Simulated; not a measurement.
## The substitutional impurity I_N in GaN (F-43m) at charge −1

Aim: the structure, spin and electronic states of I_N in GaN (F-43m) with charge −1. The model is a cell of 54 host atoms with 1 N taken out and 1 I put in.

Calculated with an electronic-structure code; plane-wave PAW DFT, r2SCAN; relaxation and single points of a defect supercell at fixed charge in a uniform background.

## (1) The starting structure

The cell holds 54 atoms: 27 Ga, 26 N and 1 I. Cell: a = 9.542 Å, b = 9.542 Å, c = 9.542 Å, α = 60.0°, β = 60.0°, γ = 60.0°. It derives from GaN (space group F-43m). Nearest the centre at fractional (0.417, 0.417, 0.417): I28 at 0.00 Å, Ga29 at 1.95 Å, Ga45 at 1.95 Å, Ga33 at 1.95 Å, Ga27 at 1.95 Å, N46 at 3.18 Å, N34 at 3.18 Å, N16 at 3.18 Å. The cell carries charge −1.

As a file:

```xyz
54
Lattice="0.0000 6.7473 6.7473 6.7473 0.0000 6.7473 6.7473 6.7473 0.0000" Properties=species:S:1:pos:R:3 pbc="T T T"
Ga    0.0000    0.0000    0.0000
N     1.1245    1.1245    1.1245
Ga    2.2491    2.2491    0.0000
N     3.3736    3.3736    1.1245
Ga    4.4982    4.4982    0.0000
N     5.6227    5.6227    1.1245
Ga    2.2491    0.0000    2.2491
N     3.3736    1.1245    3.3736
Ga    4.4982    2.2491    2.2491
N     5.6227    3.3736    3.3736
Ga    6.7473    4.4982    2.2491
N     7.8718    5.6227    3.3736
Ga    4.4982    0.0000    4.4982
N     5.6227    1.1245    5.6227
Ga    6.7473    2.2491    4.4982
N     7.8718    3.3736    5.6227
Ga    8.9964    4.4982    4.4982
N    10.1209    5.6227    5.6227
Ga    0.0000    2.2491    2.2491
N     1.1245    3.3736    3.3736
Ga    2.2491    4.4982    2.2491
N     3.3736    5.6227    3.3736
Ga    4.4982    6.7473    2.2491
N     5.6227    7.8718    3.3736
Ga    2.2491    2.2491    4.4982
N     3.3736    3.3736    5.6227
Ga    4.4982    4.4982    4.4982
I     5.6227    5.6227    5.6227
Ga    6.7473    6.7473    4.4982
N     7.8718    7.8718    5.6227
Ga    4.4982    2.2491    6.7473
N     5.6227    3.3736    7.8718
Ga    6.7473    4.4982    6.7473
N     7.8718    5.6227    7.8718
Ga    8.9964    6.7473    6.7473
N    10.1209    7.8718    7.8718
Ga    0.0000    4.4982    4.4982
N     1.1245    5.6227    5.6227
Ga    2.2491    6.7473    4.4982
N     3.3736    7.8718    5.6227
Ga    4.4982    8.9964    4.4982
N     5.6227   10.1209    5.6227
Ga    2.2491    4.4982    6.7473
N     3.3736    5.6227    7.8718
Ga    4.4982    6.7473    6.7473
N     5.6227    7.8718    7.8718
Ga    6.7473    8.9964    6.7473
N     7.8718   10.1209    7.8718
Ga    4.4982    4.4982    8.9964
N     5.6227    5.6227   10.1209
Ga    6.7473    6.7473    8.9964
N     7.8718    7.8718   10.1209
Ga    8.9964    8.9964    8.9964
N    10.1209   10.1209   10.1209
```

Screening for the image-charge correction: ε∞ = 6.00, ε0 = 10.56, computed on the host (DFPT, PBEsol, on the r2SCAN cell), and a cell off the functional's own equilibrium shifts the ionic part.

The cell's shortest repeat is 9.5 Å.

The run is spin-polarised, with the moment locked to 1 μB.

## (2) Relaxing the atoms, r2SCAN

Each atom starts 0.05 Å or so off its site in a random direction: a symmetric start keeps its symmetry, and would miss off-centre moves and Jahn–Teller distortions. Forces are taken on a 2×2×2 shifted mesh. The cell holds 1 electron more than the neutral one, with a uniform background that keeps it neutral on the whole. The electron count is odd, so at least one spin is unpaired; this run locks the moment at 1 μB.

The input, qm1_M1.relax/input.yaml:

```yaml
crystal:
  lattice:
    - [0.0, 6.74729083, 6.74729083]
    - [6.74729083, 0.0, 6.74729083]
    - [6.74729083, 6.74729083, 0.0]
  atoms:
    - { symbol: Ga, position: [0.0, 0.0, 0.0] }
    - { symbol: "N", position: [0.08333333, 0.08333333, 0.08333333] }
    - { symbol: Ga, position: [0.0, 0.0, 0.33333333] }
    - { symbol: "N", position: [0.08333333, 0.08333333, 0.41666667] }
    - { symbol: Ga, position: [0.0, 0.0, 0.66666667] }
    - { symbol: "N", position: [0.08333333, 0.08333333, 0.75] }
    - { symbol: Ga, position: [0.0, 0.33333333, 0.0] }
    - { symbol: "N", position: [0.08333333, 0.41666667, 0.08333333] }
    - { symbol: Ga, position: [0.0, 0.33333333, 0.33333333] }
    - { symbol: "N", position: [0.08333333, 0.41666667, 0.41666667] }
    - { symbol: Ga, position: [0.0, 0.33333333, 0.66666667] }
    - { symbol: "N", position: [0.08333333, 0.41666667, 0.75] }
    - { symbol: Ga, position: [0.0, 0.66666667, 0.0] }
    - { symbol: "N", position: [0.08333333, 0.75, 0.08333333] }
    - { symbol: Ga, position: [0.0, 0.66666667, 0.33333333] }
    - { symbol: "N", position: [0.08333333, 0.75, 0.41666667] }
    - { symbol: Ga, position: [0.0, 0.66666667, 0.66666667] }
    - { symbol: "N", position: [0.08333333, 0.75, 0.75] }
    - { symbol: Ga, position: [0.33333333, 0.0, 0.0] }
    - { symbol: "N", position: [0.41666667, 0.08333333, 0.08333333] }
    - { symbol: Ga, position: [0.33333333, 0.0, 0.33333333] }
    - { symbol: "N", position: [0.41666667, 0.08333333, 0.41666667] }
    - { symbol: Ga, position: [0.33333333, 0.0, 0.66666667] }
    - { symbol: "N", position: [0.41666667, 0.08333333, 0.75] }
    - { symbol: Ga, position: [0.33333333, 0.33333333, 0.0] }
    - { symbol: "N", position: [0.41666667, 0.41666667, 0.08333333] }
    - { symbol: Ga, position: [0.33333333, 0.33333333, 0.33333333] }
    - { symbol: I, position: [0.41666667, 0.41666667, 0.41666667] }
    - { symbol: Ga, position: [0.33333333, 0.33333333, 0.66666667] }
    - { symbol: "N", position: [0.41666667, 0.41666667, 0.75] }
    - { symbol: Ga, position: [0.33333333, 0.66666667, 0.0] }
    - { symbol: "N", position: [0.41666667, 0.75, 0.08333333] }
    - { symbol: Ga, position: [0.33333333, 0.66666667, 0.33333333] }
    - { symbol: "N", position: [0.41666667, 0.75, 0.41666667] }
    - { symbol: Ga, position: [0.33333333, 0.66666667, 0.66666667] }
    - { symbol: "N", position: [0.41666667, 0.75, 0.75] }
    - { symbol: Ga, position: [0.66666667, 0.0, 0.0] }
    - { symbol: "N", position: [0.75, 0.08333333, 0.08333333] }
    - { symbol: Ga, position: [0.66666667, 0.0, 0.33333333] }
    - { symbol: "N", position: [0.75, 0.08333333, 0.41666667] }
    - { symbol: Ga, position: [0.66666667, 0.0, 0.66666667] }
    - { symbol: "N", position: [0.75, 0.08333333, 0.75] }
    - { symbol: Ga, position: [0.66666667, 0.33333333, 0.0] }
    - { symbol: "N", position: [0.75, 0.41666667, 0.08333333] }
    - { symbol: Ga, position: [0.66666667, 0.33333333, 0.33333333] }
    - { symbol: "N", position: [0.75, 0.41666667, 0.41666667] }
    - { symbol: Ga, position: [0.66666667, 0.33333333, 0.66666667] }
    - { symbol: "N", position: [0.75, 0.41666667, 0.75] }
    - { symbol: Ga, position: [0.66666667, 0.66666667, 0.0] }
    - { symbol: "N", position: [0.75, 0.75, 0.08333333] }
    - { symbol: Ga, position: [0.66666667, 0.66666667, 0.33333333] }
    - { symbol: "N", position: [0.75, 0.75, 0.41666667] }
    - { symbol: Ga, position: [0.66666667, 0.66666667, 0.66666667] }
    - { symbol: "N", position: [0.75, 0.75, 0.75] }
  host:
    repeats: [3, 3, 3]
    atoms:
      - { symbol: Ga, position: [0.0, 0.0, 0.0] }
      - { symbol: "N", position: [0.25, 0.25, 0.25] }
total_charge: -1
basis:
  ecutwfc: 500
  xc_grid: 2
hamiltonian:
  xc: r2scan
  pseudopotentials: { kind: paw, paw: { folder: soft_1 } }
kpoints:
  mp_grid: { grid: [2, 2, 2], shift: [0.5, 0.5, 0.5] }
magnetization:
  spin_polarized: true
  initial_magnetization: 1
  spin_locking: { lock_magnetization: hard }
scf:
  occupations: { method: fixed }
  max_iter: 80
output:
  forces: true
  charged_corrections:
    epsilon: 6.0
    static_epsilon: 10.56
    defect_position: [0.416667, 0.416667, 0.416667]
relax:
  f_tol: 0.02
  max_steps: 80
  random_displacement: { amplitude: 0.05, seed: 4697 }
checkpoint:
  write: "../qm1_M1.relax.run"
  compress: false
  write_wavefunctions: true
  write_every: 100000
```

Command:

```console
dft run input.yaml --threads 4 --pin off --max-ram 15073MiB --backend cpu --events-out ev --progress --plain --runs-dir out
```

Numbers of over 12 decimals in the logs are rounded to 6 here.

Output:

```text
[... repeated set-up lines and file paths are left out, and long positions are rounded to six places ...]
Warning: This run holds its total moment fixed (magnetization.spin_locking.lock_magnetization: hard) and mixes its density by anderson or broyden (scf.mixing.algorithm, typed or taken by auto). [...]
Engine: dft, aarch64-unknown-linux-gnu
Pseudopotentials: kind: paw
Pseudopotential: Ga, paw, valence charge 13, recommended cutoff 500 eV (meta_gga), soft_1/Ga.paw
Pseudopotential: N, paw, valence charge 5, recommended cutoff 500 eV (meta_gga), soft_1/N.paw
Pseudopotential: I, paw, valence charge 17, recommended cutoff 500 eV (meta_gga), soft_1/I.paw
Functional definition: r2SCAN
  parameter k0 = 0.174
  parameter k1 = 0.065
  parameter a1 = 4.9479
  exchange = r2scan_x(k0 = k0, k1 = k1, a1 = a1)
  correlation = r2scan_c
Crystal: 54 atoms, lattice volume = 614.353 Å³
Basis set: ecut = 500 eV, 15593 PW (Γ), exchange–correlation on 144×144×144 points (8 copies of the dense FFT grid, shifted against one another)
Bands: 304, of which v1, the nominal top of the filled ones, is band 250 counted from 1 (249 counted from 0)
Symmetry: 1 space group operations
k-points: 4 of 8 (time reversal used)
Non-local potential: Ga, projectors of the file, l = 0: 2, l = 1: 2, l = 2: 3, l = 3: 1
Non-local potential: N, projectors of the file, l = 0: 2, l = 1: 2, l = 2: 1
Non-local potential: I, projectors of the file, l = 0: 2, l = 1: 2, l = 2: 2, l = 3: 1
PAW form: soft (Blöchl's): semilocal exchange-correlation on the pseudo side does not see the compensation charge
PAW frozen core: Ga, regenerated for the run's functional (the file was generated under x = pbe(κ = 0.804, μ = 0.219515), c = pbe(β = 0.066725))
PAW frozen core: N, regenerated for the run's functional (the file was generated under x = pbe(κ = 0.804, μ = 0.219515), c = pbe(β = 0.066725))
PAW frozen core: I, regenerated for the run's functional (the file was generated under x = pbe(κ = 0.804, μ = 0.219515), c = pbe(β = 0.066725))
PAW one-centre angular grid: Ga, 590 points (default); XC on 160 Gauss nodes
PAW one-centre angular grid: N, 302 points (default); XC on 160 Gauss nodes
PAW one-centre angular grid: I, 590 points (default); XC on 160 Gauss nodes
Initial density: superposition of atomic densities (chi_scale 0.1, normalization cell, long waves kept (reshape's long-wave potential 0.13 eV rms))
Starting moments: Σ|m| = 1 μB on 54 of 54 sites
Initial wavefunctions: pseudopotential atomic-orbital guess
Functional: x = r2scan, c = r2scan; τ floored in thin density (d = 2e-4 eV/Å³)
SCF iter   1: F=—  HF=-119877.448440 eV  |F-HF|=—  |Δ(HF+E_count)|=         —  Δρ=5.55e-2 (↑5.30e-2 ↓5.55e-2)  dr2=6.81e1  dr2_τ=1.97e0  dr2_m=2.35e-2  M=1.000 μB ∫|m|=1.001 μB  β_m=1.20  ethr=3.10e-3  ⟨swp⟩=5.0  Hψ=8456  notcnv=0  defer=406
preconditioner: auto → Resta (q_TF=auto, 2.635 Å⁻¹)  ε∞=4.5  [insulator: Δε(μ)=0.005 eV  Ē_g=17.774 eV  n_scr=180 (ndim 8)  ℏωp=33.1 eV  f_vac=0.000  ε∞_Penn≈4.5]
spin=Collinear: Resta preconditioning applied to the charge; magnetization (m = ρ↑ − ρ↓) channel mixes plain (no charge-response kernel on spin).
SCF iter   2: F=—  HF=-119867.359547 eV  |F-HF|=—  |Δ(HF+E_count)|=    1.01e1  Δρ=3.42e-2 (↑3.42e-2 ↓3.39e-2)  dr2=2.26e1  dr2_τ=1.02e-1  dr2_m=1.74e-3  M=1.000 μB ∫|m|=1.021 μB  β_m=1.20  ethr=3.10e-3  ⟨swp⟩=3.0  Hψ=4252  notcnv=0  defer=401  κ⁻¹=1.0e0(r=1)
SCF iter   3: F=—  HF=-119865.955094 eV  |F-HF|=—  |Δ(HF+E_count)|=    1.40e0  Δρ=1.73e-2 (↑1.73e-2 ↓1.70e-2)  dr2=3.87e0  dr2_τ=2.33e-2  dr2_m=1.13e-2  M=1.000 μB ∫|m|=1.062 μB  β_m=1.20  ethr=3.10e-3  ⟨swp⟩=3.2  Hψ=3936  notcnv=0  defer=415  κ⁻¹=7.5e-2(r=2)
SCF iter   4: F=—  HF=-119866.075738 eV  |F-HF|=—  |Δ(HF+E_count)|=   1.21e-1  Δρ=1.12e-2 (↑1.12e-2 ↓1.11e-2)  dr2=1.73e0  dr2_τ=1.22e-2  dr2_m=8.48e-4  M=1.000 μB ∫|m|=1.124 μB  β_m=1.20  ethr=7.76e-4  ⟨swp⟩=2.5  Hψ=3374  notcnv=0  defer=418  κ⁻¹=1.2e-2(r=3)
SCF iter   5: F=—  HF=-119866.061899 eV  |F-HF|=—  |Δ(HF+E_count)|=   1.38e-2  Δρ=2.00e-3 (↑2.00e-3 ↓2.00e-3)  dr2=6.73e-2  dr2_τ=6.12e-4  dr2_m=3.14e-3  M=1.000 μB ∫|m|=1.214 μB  β_m=1.20  ethr=3.46e-4  ⟨swp⟩=3.9  Hψ=4049  notcnv=0  defer=420  κ⁻¹=7.1e-4(r=4)
SCF iter   6: F=—  HF=-119866.092034 eV  |F-HF|=—  |Δ(HF+E_count)|=   3.01e-2  Δρ=1.59e-3 (↑1.52e-3 ↓1.59e-3)  dr2=3.26e-2  dr2_τ=2.21e-4  dr2_m=4.11e-4  M=1.000 μB ∫|m|=1.144 μB  β_m=1.20  ethr=1.35e-5  ⟨swp⟩=3.6  Hψ=4379  notcnv=0  defer=419  κ⁻¹=3.6e-4(r=5)
SCF iter   7: F=—  HF=-119866.112632 eV  |F-HF|=—  |Δ(HF+E_count)|=   2.06e-2  Δρ=8.96e-4 (↑8.96e-4 ↓8.72e-4)  dr2=8.76e-3  dr2_τ=5.35e-5  dr2_m=1.45e-4  M=1.000 μB ∫|m|=1.099 μB  β_m=1.20  ethr=6.53e-6  ⟨swp⟩=3.9  Hψ=4062  notcnv=0  defer=420  κ⁻¹=9.4e-5(r=6)
SCF iter   8: F=—  HF=-119866.118995 eV  |F-HF|=—  |Δ(HF+E_count)|=   6.36e-3  Δρ=3.65e-4 (↑3.65e-4 ↓3.51e-4)  dr2=2.37e-3  dr2_τ=9.64e-6  dr2_m=9.25e-5  M=1.000 μB ∫|m|=1.102 μB  β_m=1.20  ethr=1.75e-6  ⟨swp⟩=2.9  Hψ=4342  notcnv=0  defer=420  κ⁻¹=3.2e-5(r=7)
SCF iter   9: F=—  HF=-119866.119469 eV  |F-HF|=—  |Δ(HF+E_count)|=   4.73e-4  Δρ=2.10e-4 (↑2.10e-4 ↓2.00e-4)  dr2=8.91e-4  dr2_τ=2.53e-6  dr2_m=6.29e-6  M=1.000 μB ∫|m|=1.118 μB  β_m=1.20  ethr=4.76e-7  ⟨swp⟩=3.4  Hψ=4208  notcnv=0  defer=420  κ⁻¹=6.8e-6(r=8)
[...]
relax step  16: F+E_penalty+E_count = -119882.72630393 eV  Δ(F+E_penalty+E_count) = -1.677e-3 eV  max|allowed force component| = 1.238e-2 eV/Å  Δτ_max = 0.0090 Å  (8 SCF iters, dr2 threshold 6.40e-7 eV, accepted)
[...]
relax step  17: F+E_penalty+E_count = -119882.72630396 eV  Δ(F+E_penalty+E_count) = -2.905e-8 eV  max|allowed force component| = 1.236e-2 eV/Å  Δτ_max = 0.0000 Å  (2 SCF iters, accepted)
NSCF: frozen V_eff on 4 k-points
the band table was solved once a step of the walk had ended and its energy, with any forces and stress, was formed, with the checks that follow a solve (9344 applications of the Hamiltonian). They found nothing against the state; [...]
iter 1 solved again at ethr=1.29e-11 eV; its pass at ethr=3.10e-3 eV (dr2=6.43e-8 eV) is discarded
SCF iter   1: F=—  HF=-119882.726304 eV  |F-HF|=—  |Δ(HF+E_count)|=         —  Δρ=1.90e-6 (↑1.90e-6 ↓1.88e-6)  dr2=6.43e-8  dr2_τ=2.51e-10  dr2_m=7.41e-11  M=1.000 μB ∫|m|=1.134 μB  β_m=1.20  ethr=1.29e-11  ⟨swp⟩=1.0  Hψ=6760  notcnv=0
SCF iter   2: F=-119882.726304 eV  HF=-119882.726304 eV  |F-HF|=3.25e-8  |Δ(HF+E_count)|=   3.00e-8  Δρ=1.33e-6 (↑1.33e-6 ↓1.33e-6)  dr2=3.46e-8  dr2_τ=1.33e-10  dr2_m=9.04e-12  M=1.000 μB ∫|m|=1.134 μB  ethr=1.29e-11  ⟨swp⟩=3.1  Hψ=5015  notcnv=0
SCF 18 converged in 2 iterations: F = -119882.726304 eV  dr2 = 3.46e-8
NSCF: frozen V_eff on 4 k-points
the band table was solved once a step of the walk had ended and its energy, with any forces and stress, was formed, with the checks that follow a solve (7260 applications of the Hamiltonian). They found nothing against the state; [...]
SCF converged after 2 iterations
Stability not checked: this state was not tested for a lower state beside it, because the mixer in use, unlike msr1, does not test its closes by its own steps (another_mixer; see scf.mixing.algorithm and scf.lower_state_search)
Magnetization: 1.0000 μB (250.0000 up, 249.0000 down)
Absolute magnetization: 1.1401 μB (∫|ρ↑−ρ↓|, with the PAW one-centre terms)
Spin contamination: 0.0107 ħ² per cell (⟨S²⟩ above its minimum at these occupations)
Per-site moments (μB) at R_I (Å): [(0.00114453, 0.796413), (0.038827, 0.796413), (0.00520875, 0.789332), [... 51 left out ...]
Free energy (F): -119882.726304 eV
Harris-Foulkes:  -119882.726304 eV  (|F-HF|=3.25e-8)
Internal energy: -119882.726304 eV  (E = F + TS)
E sigma→0 (E₀):  -119882.726304 eV
Fermi energy:    13.017384 (↑ 13.017384, ↓ 12.838521) eV
--- Per-component energies (eV) ---
  E_band       = -481.299201
  E_kinetic    = 6581.370667
  E_local      = -39186.713884  (includes V_loc(G=0)·N_el)
  E_nonlocal   = -1347.598462
  E_hartree    = 24816.233831
  E_xc         = -3197.992669
  E_vxc        = -3855.789814  (∫ρ·V_xc dr)
  E_paw        = -62488.818890  (= ΣΔE_a)
  E_vpaw       = -12515.299256  (= ΣTr[D̂ρ^β])
  E_aug_tail   = 0.000017  (compensation charges beyond the density's cutoff)
  E_vtau       = 210.266047  (kinetic-family band-sum trace: ∫τ·v_τ [+ j·A + Jᵃ·Aᵃ] dr)
  E_ewald      = -45040.878557
  E_core_change = -18.328359  (= ΣΔE_core)
  E_smearing   = -0.000000  (= −TS)
  E_closure    = -0.000000  (closes the sum)
  E_deformation_potential = -18.657902  (in the stress; not in F)
  Σ components = -119882.726304   (vs F -119882.726304, Δ=0.00e0)
--- Forces (eV/Å), atoms counted from 1 ---
  atom   1  Ga     0.00257525    -0.00065098     0.00042632
  atom   2  N     -0.00020332     0.00122143     0.00176310
  [... 9 atoms left out ...]
  atom  12  N      0.00017203     0.00512819    -0.00058292
  [... 3 atoms left out ...]
  atom  16  N     -0.00245399     0.00297128    -0.00174295
  [... 10 atoms left out ...]
  atom  27  Ga     0.00523678     0.00566253     0.00437090
  atom  28  I     -0.00644033    -0.00945797     0.00391641
  atom  29  Ga    -0.01234555    -0.00647296     0.00045561
  atom  30  N     -0.00146280     0.00157349    -0.00513572
  [... 2 atoms left out ...]
  atom  33  Ga    -0.00600578    -0.00891256     0.00024921
  atom  34  N     -0.00317378     0.00057782     0.00031671
  [... 10 atoms left out ...]
  atom  45  Ga    -0.01248860     0.00044377     0.00221096
  atom  46  N      0.00554525    -0.00015867     0.00076789
  [... 8 atoms left out ...]
  max |Σ_I F_I| component: 6.58e-3 eV/Å
--- Charged-cell corrections in eV (Makov–Payne, q = -1.000 e, ε = 10.560) ---
  F (periodic)     = -119882.726304  (uncorrected; the corrections below are reported, never added to it)
  E_corr1          = +0.231646  (monopole, q²α_M/2εL)
  F Makov-Payne    = -119882.494658  (F + E_corr1; no measured alignment; for a localised charge, not one spread in a band: unchecked)
  no potential alignment in this run, which stands beside a crystal: run the host's input off dft write-host-input, and read the two finished runs by dft place-levels (neither reads a slab, a wire or a sheet, whose cell leaves a vacuum)
--- Band table (eV; the first three rows and the last of 8) ---
  k-point 0 ↑: bands = ["-36.0757", "-36.0640", "-36.0309", "-36.0296", [... 296 left out ...] "19.6843", "19.8636", "19.9738", "20.2618"]
  k-point 1 ↑: bands = ["-36.0757", "-36.0640", "-36.0309", "-36.0296", [... 296 left out ...] "19.3887", "19.5955", "19.6711", "19.8105"]
  [... further k-points left out ...]
--- Relaxed structure (17 steps of the walk, 15 accepted, 0 SCFs on fresh bases) ---
  F+E_penalty+E_count = -119882.72630396 eV   max|allowed force component| = 1.236e-2 eV/Å
  atoms:
    - { symbol: Ga, position: [-0.001993, 0.000381, -0.000325] }
    - { symbol: N, position: [0.085376, 0.080568, 0.079874] }
    [... 9 atoms left out ...]
    - { symbol: N, position: [0.076600, 0.418214, 0.755512] }
    [... 3 atoms left out ...]
    - { symbol: N, position: [0.076658, 0.756200, 0.417488] }
    [... 10 atoms left out ...]
    - { symbol: Ga, position: [0.295699, 0.301437, 0.300663] }
    - { symbol: I, position: [0.423652, 0.406051, 0.405728] }
    - { symbol: Ga, position: [0.313680, 0.318581, 0.723221] }
    - { symbol: N, position: [0.415514, 0.418443, 0.758267] }
    [... 2 atoms left out ...]
    - { symbol: Ga, position: [0.313838, 0.723527, 0.317964] }
    - { symbol: N, position: [0.415503, 0.758931, 0.417721] }
    [... 10 atoms left out ...]
    - { symbol: Ga, position: [0.754177, 0.306863, 0.306113] }
    - { symbol: N, position: [0.752934, 0.422829, 0.422095] }
    [... 8 atoms left out ...]
```

The job ended after 33 min (4 threads of Arm Neoverse V2, shared host; peak memory 6.3 GiB).

Step by step:

| step | energy less that of the first step (eV) | largest force component (eV/Å) |
| --- | --- | --- |
| 1 | 0.0000 | 12.4651 |
| 2 | -9.7445 | 5.1779 |
| 3 | -14.5296 | 2.2771 |
| 4 | -16.1318 | 0.7842 |
| 5 | -16.3514 | 0.5079 |
| 6 | -16.4371 | 0.2493 |
| 7 | -16.4633 | 0.1260 |
| 8 | -16.4698 | 0.1094 |
| 9 | -16.4941 | 0.2461 |
| 10 | -16.5228 | 0.3131 |
| 11 | -16.5700 | 0.2444 |
| 12 | -16.2445 | 1.3699 |
| 13 | -16.5916 | 0.1686 |
| 14 | -16.3446 | 0.8300 |
| 15 | -16.6051 | 0.0653 |
| 16 | -16.6068 | 0.0124 |
| 17 | -16.6068 | 0.0124 |

Relaxation steps 12, 14 were tried and not accepted.

The atoms that moved most (Å, from the sites as typed, ahead of the random displacement, the mean shift of all atoms taken out):

| atom | dx | dy | dz | length |
| --- | --- | --- | --- | --- |
| Ga27 | -0.442 | -0.468 | -0.468 | 0.796 |
| Ga45 | -0.369 | 0.413 | 0.413 | 0.691 |
| Ga29 | 0.276 | 0.255 | -0.231 | 0.441 |
| Ga33 | 0.274 | -0.229 | 0.254 | 0.438 |
| I28 | -0.152 | -0.020 | -0.023 | 0.155 |
| N10 | 0.117 | -0.036 | -0.035 | 0.128 |
| N26 | -0.025 | -0.040 | 0.111 | 0.120 |
| N22 | -0.025 | 0.110 | -0.040 | 0.120 |

The largest force component ends at 0.0124 eV/Å, within the tolerance of 0.02 eV/Å. The energy fell by 16.61 eV, counted from the randomly displaced start.

Neighbours of I28 at the end:

| atom | distance (Å) |
| --- | --- |
| Ga33 | 2.478 |
| Ga29 | 2.479 |
| Ga45 | 2.581 |
| Ga27 | 2.634 |
| N22 | 3.108 |
| N26 | 3.110 |
| N40 | 3.142 |
| N44 | 3.144 |

(Part 1 of 2 ends here.)

[Logs are printed without paths, hosts, clocks, repeated set-up lines and the standing remarks that a program may print on its own settings, such as how far it seeks lower states.]

[Hosts, paths, dates, database ids (printed as entryN), source tags and the programs' standing remarks are cut or masked in the printed files.]

[A defect's name tells the site on which it was built; relaxed atoms can leave that site.]

[For some hosts the program warned that the k-mesh of the response run may be too coarse for force constants and the static dielectric constant; such warnings are not shown here.]
